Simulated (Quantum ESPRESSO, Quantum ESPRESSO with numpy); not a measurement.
# Strain and the band edges of SrCl2, part 3 of 3

Wanted: volume and shear deformation potentials of SrCl2, with elastic constants from the same runs. The cell was relaxed beforehand at this level; its volume lies 7.5 % under that of the starting entry.

Quantum ESPRESSO 7.5; DFT LDA, scalar-relativistic, plane waves, GBRV ultrasoft pseudopotentials.

So far. Step 10 (Ground state of the strained cell: along z, -1 %): The run ends at a pressure of 0.45 GPa.

### Step 15. Strained cell: shear along [111], -1 %

Input file bands.in:

```
 &control
  verbosity = 'high'
    calculation='bands',
    prefix='x',
    outdir='./tmp',
    pseudo_dir='./pseudo',
 /
 &system
  nbnd = 18
    ibrav=0,
    nat=3,
    ntyp=2,
    ecutwfc=40.0,
    ecutrho=240.0,
    occupations='fixed',
 /
 &electrons
  diago_full_acc = .true.
  diago_thr_init = 1.0d-9
    conv_thr=1.0d-10,
    mixing_beta=0.7,
    electron_maxstep=100,
 /
 ATOMIC_SPECIES
 Sr     87.6200  Sr.upf
 Cl     35.4500  Cl.upf
CELL_PARAMETERS angstrom
    -0.067989467    3.365478641    3.365478641
     3.365478641   -0.067989467    3.365478641
     3.365478641    3.365478641   -0.067989467
ATOMIC_POSITIONS crystal
 Sr     0.000000000   0.000000000   0.000000000
 Cl     0.252211754   0.252211754   0.252211754
 Cl     0.747788246   0.747788246   0.747788246
K_POINTS crystal
 7
   0.000000000  0.500000000  0.500000000 1
   0.500000000  0.000000000  0.500000000 1
   0.500000000  0.500000000  0.000000000 1
   0.000000000  0.000000000  0.000000000 1
   0.000000000  0.500000000  0.500000000 1
   0.500000000  0.000000000  0.500000000 1
   0.500000000  0.500000000  0.000000000 1
```

On the command line:

```bash
OMP_NUM_THREADS=1 mpirun -n 4 pw.x -nk 4 -in bands.in > bands.out
```

Output:

```text
[banner, memory and clock lines left out]
Program PWSCF v.7.5

     Atomic positions and unit cell read from directory:
     ./tmp/x.save/

     Message from routine setup:
     using ibrav=0 with symmetry is DISCOURAGED, use correct ibrav instead

     G-vector sticks info

     bravais-lattice index     =            0
     lattice parameter (alat)  =       8.9951  a.u.
     unit-cell volume          =     530.0665 (a.u.)^3
     number of atoms/cell      =            3
     number of atomic types    =            2
     number of electrons       =        24.00
[...]
-28.7886 -11.4477 -10.9214 -10.9188  -9.1426  -8.6990   0.5119   1.5553
[...]
11.8236  12.3096

          k = 0.0071 0.0071 0.7002 (  2262 PWs)   bands (ev):

[...]
11.8236  12.3096

          k = 0.0000 0.0000 0.0000 (  2223 PWs)   bands (ev):

[...]
12.3329  12.7087

     [... levels at further points cut ...]
          k = 0.0071 0.0071 0.7002 (  2262 PWs)   bands (ev):

   -28.7886 -11.4477 -10.9214 -10.9188  -9.1426  -8.6990   0.5119   1.5553
     1.6259   3.1813   3.2539   3.6952   8.7996  10.7086  11.2713  11.7499
    11.8236  12.3096

     XML data file, pseudopotentials, collected wavefunctions
```

The job ended after 3 s (4 MPI ranks of Arm Neoverse N1, shared host; peak memory 0.23 GiB).

From the highest filled level of the list; bands 1 to 12 are filled. Levels at the listed points:

| k1 | k2 | k3 | band 10 (eV) | band 11 (eV) | band 12 (eV) | band 13 (eV) | band 14 (eV) | band 15 (eV) |
| --- | --- | --- | --- | --- | --- | --- | --- | --- |
| 0 | 0.5 | 0.5 | -0.5139 | -0.4413 | 0 | 5.104 | 7.013 | 7.576 |
| 0.5 | 0 | 0.5 | -0.5139 | -0.4413 | 0 | 5.104 | 7.013 | 7.576 |
| 0.5 | 0.5 | 0 | -0.5139 | -0.4413 | 0 | 5.104 | 7.013 | 7.576 |
| 0 | 0 | 0 | -0.4101 | -0.3582 | -0.3582 | 5.175 | 5.78 | 5.78 |
| 0 | 0.5 | 0.5 | -0.5139 | -0.4413 | 0 | 5.104 | 7.013 | 7.576 |
| 0.5 | 0 | 0.5 | -0.5139 | -0.4413 | 0 | 5.104 | 7.013 | 7.576 |
| 0.5 | 0.5 | 0 | -0.5139 | -0.4413 | 0 | 5.104 | 7.013 | 7.576 |

### Step 16. Deformation potentials

Levels of different cells share no zero. Differences between bands need none; single edges are taken against the potential at the nuclei and a deep semicore band.

This step: DFT LDA, scalar-relativistic, plane waves, GBRV ultrasoft pseudopotentials (Quantum ESPRESSO with numpy post-processing).

This step gave:

```yaml
bulk_modulus: 44.3 GPa
conduction_volume_potential: 3.721 eV, from the deepest semicore band
valence_volume_potential: 2.832 eV, from the deepest semicore band
c11: 82 GPa
c12: 25.3 GPa
c44: 11.6 GPa
u_of_the_x_valleys: -0.168 eV, Herring-Vogt Xi_u of that conduction valley
effective_acoustic_potentials: 3.72 eV, electrons, as the scattering model takes them: the volume part, with a shear part where a uniaxial potential or b and d were obtained; below cubic symmetry the r.m.s. over the strain directions that were run, each counted once
volume_deformation_potential_of_the_gap: 0.889 eV, dE_gap/dlnV
pressure_coefficient_of_the_gap: -20.1 meV/GPa
```

Central differences at +-0.01; hydro per unit volume strain; trig: xy = yz = xz; mean over a degenerate set; potential at the nuclei: smooth potential under a Gaussian of 0.2 Å, mean over atoms; neither reference gives absolute potentials. Deformation, by row:

| strain | band | point | kx (Å⁻¹) | ky (Å⁻¹) | kz (Å⁻¹) | dE/d(strain), from the electrostatic potential at the nuclei (eV) | the same from the deepest semicore band (eV) | lowest branch less the mean (eV) | highest branch less the mean (eV) |
| --- | --- | --- | --- | --- | --- | --- | --- | --- | --- |
| hydro | conduction | X | -0.924 | 0 | 0 | 1.338 | 3.721 | - | - |
| hydro | conduction | Γ | 0 | 0 | 0 | -3.44 | -1.057 | - | - |
| hydro | valence | X | -0.924 | 0 | 0 | 0.448 | 2.832 | - | - |
| zz | conduction | X | -0.924 | 0 | 0 | 1.396 | 3.783 | - | - |
| zz | conduction | X | 0 | 0 | -0.924 | 1.228 | 3.615 | - | - |
| zz | conduction | Γ | 0 | 0 | 0 | -3.415 | -1.028 | - | - |
| zz | valence | X | -0.924 | 0 | 0 | 2.674 | 5.061 | - | - |
| zz | valence | X | 0 | 0 | -0.924 | -4.001 | -1.614 | - | - |
| trig | conduction | X | -0.924 | 0 | 0 | -0.054 | -0.066 | - | - |
| trig | conduction | Γ | 0 | 0 | 0 | 0.009 | -0.004 | - | - |
| trig | valence | X | -0.924 | 0 | 0 | -0.013 | -0.025 | - | - |

One per cent more volume, by uniform scaling, moves the gap of 5.10 eV by +9 meV.

### Step 17. Summary of results

| Quantity | Value |
| --- | --- |
| bulk modulus | 44.3 GPa |
| conduction volume potential | 3.721 eV, from the deepest semicore band |
| valence volume potential | 2.832 eV, from the deepest semicore band |
| C11 | 82 GPa |
| C12 | 25.3 GPa |
| C44 | 11.6 GPa |
| Ξu of the X valleys | -0.168 eV, Herring-Vogt Xi_u of that conduction valley |
| effective acoustic potentials | 3.72 eV, electrons, as the scattering model takes them: the volume part, with a shear part where a uniaxial potential or b and d were obtained; below cubic symmetry the r.m.s. over the strain directions that were run, each counted once |
| volume deformation potential of the gap | 0.889 eV, dE_gap/dlnV |
| pressure coefficient of the gap | -20.1 meV/GPa |

The gap changes by 0.89 eV per unit of uniform volume strain, and by -20 meV per GPa of hydrostatic pressure. Uniform shrinking of the cell narrows the gap. Differences between bands need no reference. Shifts of a single edge depend on the reference, and neither one used here is absolute. The order of the valleys is fragile: by their volume potentials in LDA the Γ valley drops below the X valley at a volume change of about +1.5 %, while the starting entry lies at +8.1 %, beyond that point. Spin–orbit coupling is left out, which can shift and split bands of the heavier elements.

[Launcher and loader lines and one remark on files are left out of these logs.]

[Logs are printed without paths, hosts, clocks, repeated set-up lines and the standing remarks that a program may print on its own settings, such as how far it seeks lower states.]

[Hosts, paths, dates, database ids (printed as entryN), source tags and the programs' standing remarks are cut or masked in the printed files.]
